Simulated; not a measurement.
# Cost against accuracy in the optics of WS2F2 (model structure), part 2 of 2

Aim: to see which settings the spectrum of WS2F2 (model structure) depends on, and what each costs. The structure is a model built here, which may or may not match a known phase.

DFT, PBE, plane-wave PAW, default files, scalar-relativistic, independent-particle optical response without local fields.

So far. Step 4 (Settings drawn wide): The static polarisability goes from 1.30 to 1.29 Å, the least direct gap goes from 2.27 to 2.39 eV, the onset goes from 2.27 to 2.39 eV and the strongest peak, at 3.86 eV before, now lies at 5.44 eV, at 1.3 times the base run's time. Step 5 (Functional LDA): The static polarisability goes from 1.30 to 1.34 Å, the least direct gap goes from 2.27 to 2.17 eV, the onset goes from 2.27 to 2.17 eV and the strongest peak goes from 3.86 to 3.79 eV, at about the same cost.

## (7) Scissors of 0.5 eV (continued)

The absorbance of the free sheet has structure finer than the step of the table below, so its rows give means over 0.25 eV, whole bins alone (the curve runs from 0 to 10 eV). Peaks (eV: height): base run 3.850: 13.1, 4.400: 4.26, 4.950: 8.50, 5.950: 9.28, 6.300: 7.44, 7.850: 3.63, 9.750: 6.69; scissors of 0.5 eV 3.300: 3.91, 4.350: 14.5, 4.900: 4.72, 5.450: 9.27, 5.950: 3.87, 6.450: 9.98, 6.800: 7.98.

The runs together. Absorbance of the free sheet against photon energy; means over each step:

| photon energy (eV) | base run (%) | scissors of 0.5 eV (%) |
| --- | --- | --- |
| 1.75 | 0 | 0 |
| 2.00 | 0.00724 | 0 |
| 2.25 | 0.860 | 0 |
| 2.50 | 2.04 | 0.00894 |
| 2.75 | 2.86 | 1.04 |
| 3.00 | 1.11 | 2.43 |
| 3.25 | 0.00636 | 3.36 |
| 3.50 | 0.287 | 1.30 |
| 3.75 | 8.63 | 0.00735 |
| 4.00 | 8.07 | 0.325 |
| 4.25 | 3.23 | 9.62 |
| 4.50 | 2.79 | 8.97 |
| 4.75 | 2.86 | 3.59 |
| 5.00 | 6.28 | 3.09 |
| 5.25 | 1.59 | 3.14 |
| 5.50 | 3.02 | 6.86 |
| 5.75 | 3.03 | 1.74 |
| 6.00 | 7.87 | 3.29 |
| 6.25 | 6.66 | 3.28 |
| 6.50 | 5.85 | 8.47 |
| 6.75 | 3.91 | 7.15 |
| 7.00 | 2.93 | 6.27 |
| 7.25 | 1.77 | 4.18 |
| 7.50 | 1.06 | 3.14 |
| 7.75 | 2.48 | 1.89 |
| 8.00 | 2.21 | 1.13 |
| 8.25 | 2.18 | 2.64 |
| 8.50 | 2.52 | 2.34 |
| 8.75 | 3.13 | 2.31 |
| 9.00 | 2.34 | 2.66 |
| 9.25 | 2.27 | 3.31 |
| 9.50 | 3.63 | 2.47 |
| 9.75 | 5.70 | 2.39 |

The static polarisability goes from 1.30 to 1.17 Å, the least direct gap goes from 2.27 to 2.77 eV, the onset goes from 2.27 to 2.77 eV and the strongest peak goes from 3.86 to 4.36 eV, at about the same cost.

## (8) Functional PBEsol

The geometry of step 3 again, with the functional changed.

This step: DFT, PBEsol, plane-wave PAW, default files, scalar-relativistic, independent-particle optical response without local fields.

File input.yaml:

```yaml
crystal:
  lattice:
    - [5.9827728093, -0.3275415933, 0.0]
    - [-0.3526501078, 5.981345324, 0.0]
    - [0.0, 0.0, 18.15]
  atoms:
    - { symbol: W, position: [0.0429765554, -0.0429765554, 0.5] }
    - { symbol: S, position: [0.3983842514, 0.0325300163, 0.5] }
    - { symbol: S, position: [0.9674699837, 0.6016157486, 0.5] }
    - { symbol: F, position: [0.9340823197, 0.0659176803, 0.4132676344] }
    - { symbol: F, position: [0.9340823197, 0.0659176803, 0.5867323656] }
kpoints:
  mp_grid: { grid: [5, 5, 1] }
scf:
  occupations: { method: fixed }
hamiltonian:
  xc: pbesol
  pseudopotentials: { kind: paw }
output:
  optics:
    e_range: [0, 10]
    de: 0.05
    sigma: 0.1
    nscf_kmesh: { grid: [6, 6, 1] }
    bands: { spectra_wanted_up_to: 10 }
```

Total energies of two functionals don't compare.

Started as:

```console
dft run input.yaml --threads 4 --pin off --max-ram 8192MiB --backend cpu --events-out ev --progress --plain --runs-dir out
```

Numbers of over 12 decimals in the logs are rounded to 6 here.

What it wrote:

```text
[...]
Crystal: 5 atoms, lattice volume = 647.402 Å³
Basis set: ecut = 420 eV, 12595 PW (Γ)
Bands: 25, of which v1, the nominal top of the filled ones, is band 20 counted from 1 (19 counted from 0)
[...]
k-points: 9 of 25 (time reversal used)
[...]
SCF 1 converged in 11 iterations: F = -13627.988641 eV  dr2 = 4.08e-12
[...]
SCF converged after 11 iterations
Free energy (F): -13627.988641 eV
[...]
Fermi energy:    -5.020742 eV
[...]
(head of the table of spectra)
# eps_inf(xx yy zz) = 1.906230 1.908249 1.383678
# eps_inf_bands = all
# eps_inf_summed_bands(xx yy zz) = 1.869421 1.871462 1.345274
# eps_inf_completed(xx yy zz) = 1.906230 1.908249 1.383678
# k_sum = mesh_cells
# eps2_relative_error = 0.0018
# eps_inf_relative_error = 0.0053
# f_sum_n_eff(xx yy zz) = 19.463907 19.464265 20.372133 of n_electrons = 40.000000
# f_sum_n_eff_momentum_only(xx yy zz) = 20.218402 20.220364 20.497477
# n_bands = 61
# n_bands_set_by = photon_energy
# valid_up_to_ev = 13.260252
# evaluated_top_ev = 89.300000
# all_electron_strengths = true
# band_completion = completed
# lanczos_steps = 10
# wanted_up_to_ev = 10.000000
# change_inside_cells = 0.0018 (estimated)
```

Run time: 20 s. Hardware: 4 threads of Intel Xeon 6975P-C (Granite Rapids), shared host; peak memory 1.8 GiB; 74 s of CPU time.

Read-outs, printed or worked out from the files:

* static polarisability along x: 1.309 Å
* onset (0.5 % absorbance, or the direct gap if higher): 2.247 eV
* strongest absorbance peak: 3.842 eV
* peak absorbance: 13.58 %
* least direct gap on the mesh: 2.247 eV
* bands summed: 61
* spectra valid up to: 13.26 eV
* electrons in the f-sum: 19.46

The absorbance of the free sheet has structure finer than the step of the table below, so its rows give means over 0.25 eV, whole bins alone (the curve runs from 0 to 10 eV). Peaks (eV: height): base run 3.850: 13.1, 4.400: 4.26, 4.950: 8.50, 5.950: 9.28, 6.300: 7.44, 7.850: 3.63, 9.750: 6.69; functional PBEsol 3.850: 13.6, 4.900: 8.52, 5.450: 3.70, 5.900: 9.13, 6.250: 7.41, 7.900: 3.53, 9.750: 6.71.

The runs together. Absorbance of the free sheet against photon energy; means over each step:

| photon energy (eV) | base run (%) | functional PBEsol (%) |
| --- | --- | --- |
| 1.75 | 0 | 0 |
| 2.00 | 0.00724 | 0.0147 |
| 2.25 | 0.860 | 1.01 |
| 2.50 | 2.04 | 2.05 |
| 2.75 | 2.86 | 2.84 |
| 3.00 | 1.11 | 0.849 |
| 3.25 | 0.00636 | 0.00295 |
| 3.50 | 0.287 | 0.358 |
| 3.75 | 8.63 | 9.45 |
| 4.00 | 8.07 | 7.61 |
| 4.25 | 3.23 | 3.19 |
| 4.50 | 2.79 | 2.58 |
| 4.75 | 2.86 | 3.48 |
| 5.00 | 6.28 | 5.87 |
| 5.25 | 1.59 | 1.69 |
| 5.50 | 3.02 | 2.97 |
| 5.75 | 3.03 | 4.02 |
| 6.00 | 7.87 | 7.59 |
| 6.25 | 6.66 | 6.78 |
| 6.50 | 5.85 | 5.38 |
| 6.75 | 3.91 | 3.72 |
| 7.00 | 2.93 | 2.70 |
| 7.25 | 1.77 | 1.56 |
| 7.50 | 1.06 | 1.07 |
| 7.75 | 2.48 | 2.26 |
| 8.00 | 2.21 | 2.32 |
| 8.25 | 2.18 | 2.12 |
| 8.50 | 2.52 | 2.70 |
| 8.75 | 3.13 | 3.26 |
| 9.00 | 2.34 | 2.40 |
| 9.25 | 2.27 | 2.29 |
| 9.50 | 3.63 | 3.71 |
| 9.75 | 5.70 | 5.77 |

The static polarisability goes from 1.30 to 1.31 Å, the least direct gap goes from 2.27 to 2.25 eV, the onset goes from 2.27 to 2.25 eV and the strongest peak goes from 3.86 to 3.84 eV, at about the same cost.

## (9) The ladder

Missteps, static runs and runs along another axis are left out of this table.

Times are for 4 threads of Intel Xeon 6975P-C (Granite Rapids), shared host. The runs compared:

| no. | run | strongest absorbance peak (eV) | static polarisability along x (Å) | onset (0.5 % absorbance, or the direct gap if higher) (eV) | time | memory (GiB) |
| --- | --- | --- | --- | --- | --- | --- |
| 1 | spectrum | 3.863 | 1.295 | 2.269 | 19 s | 1.8 |
| 2 | settings drawn wide | 5.444 | 1.286 | 2.385 | 26 s | 1.7 |
| 3 | functional LDA | 3.790 | 1.344 | 2.171 | 20 s | 1.8 |
| 4 | scissors of 0.5 eV | 4.363 | 1.169 | 2.769 | 18 s | 1.8 |
| 5 | functional PBEsol | 3.842 | 1.309 | 2.247 | 20 s | 1.8 |

## (10) Results

| Property | Result |
| --- | --- |
| static polarisability along x | 1.30 Å |
| onset (0.5 % absorbance, or the direct gap if higher) | 2.27 eV |
| strongest absorbance peak | 3.86 eV |
| peak absorbance | 13.1 % |

In words: The static polarisability, missteps apart, moves most in “scissors of 0.5 eV” (-10 %), “functional LDA” (+4 %) and “functional PBEsol” (+1 %). It changes by under 1 % in “settings drawn wide”. Lines 0.1 eV wide carry a tail of absorption under the direct gap, past the threshold already at 2.22 eV. Excitons and phonon-assisted transitions are missing, and so are local fields; PBE gaps are as a rule too small, which pulls the onset down and the polarisability up. In the base run ε includes the program's bounded estimate of what the bands above those summed add. Spin-orbit coupling is left out although heavy atoms are present. In the base run the cell is 18.1 Å high, and the in-plane polarisability is (ε − 1) times that height over 4π; a run in another cell uses its own height.

[Logs are printed without paths, hosts, clocks, repeated set-up lines and the standing remarks that a program may print on its own settings, such as how far it seeks lower states.]

[Hosts, paths, dates, database ids (printed as entryN), source tags and the programs' standing remarks are cut or masked in the printed files.]
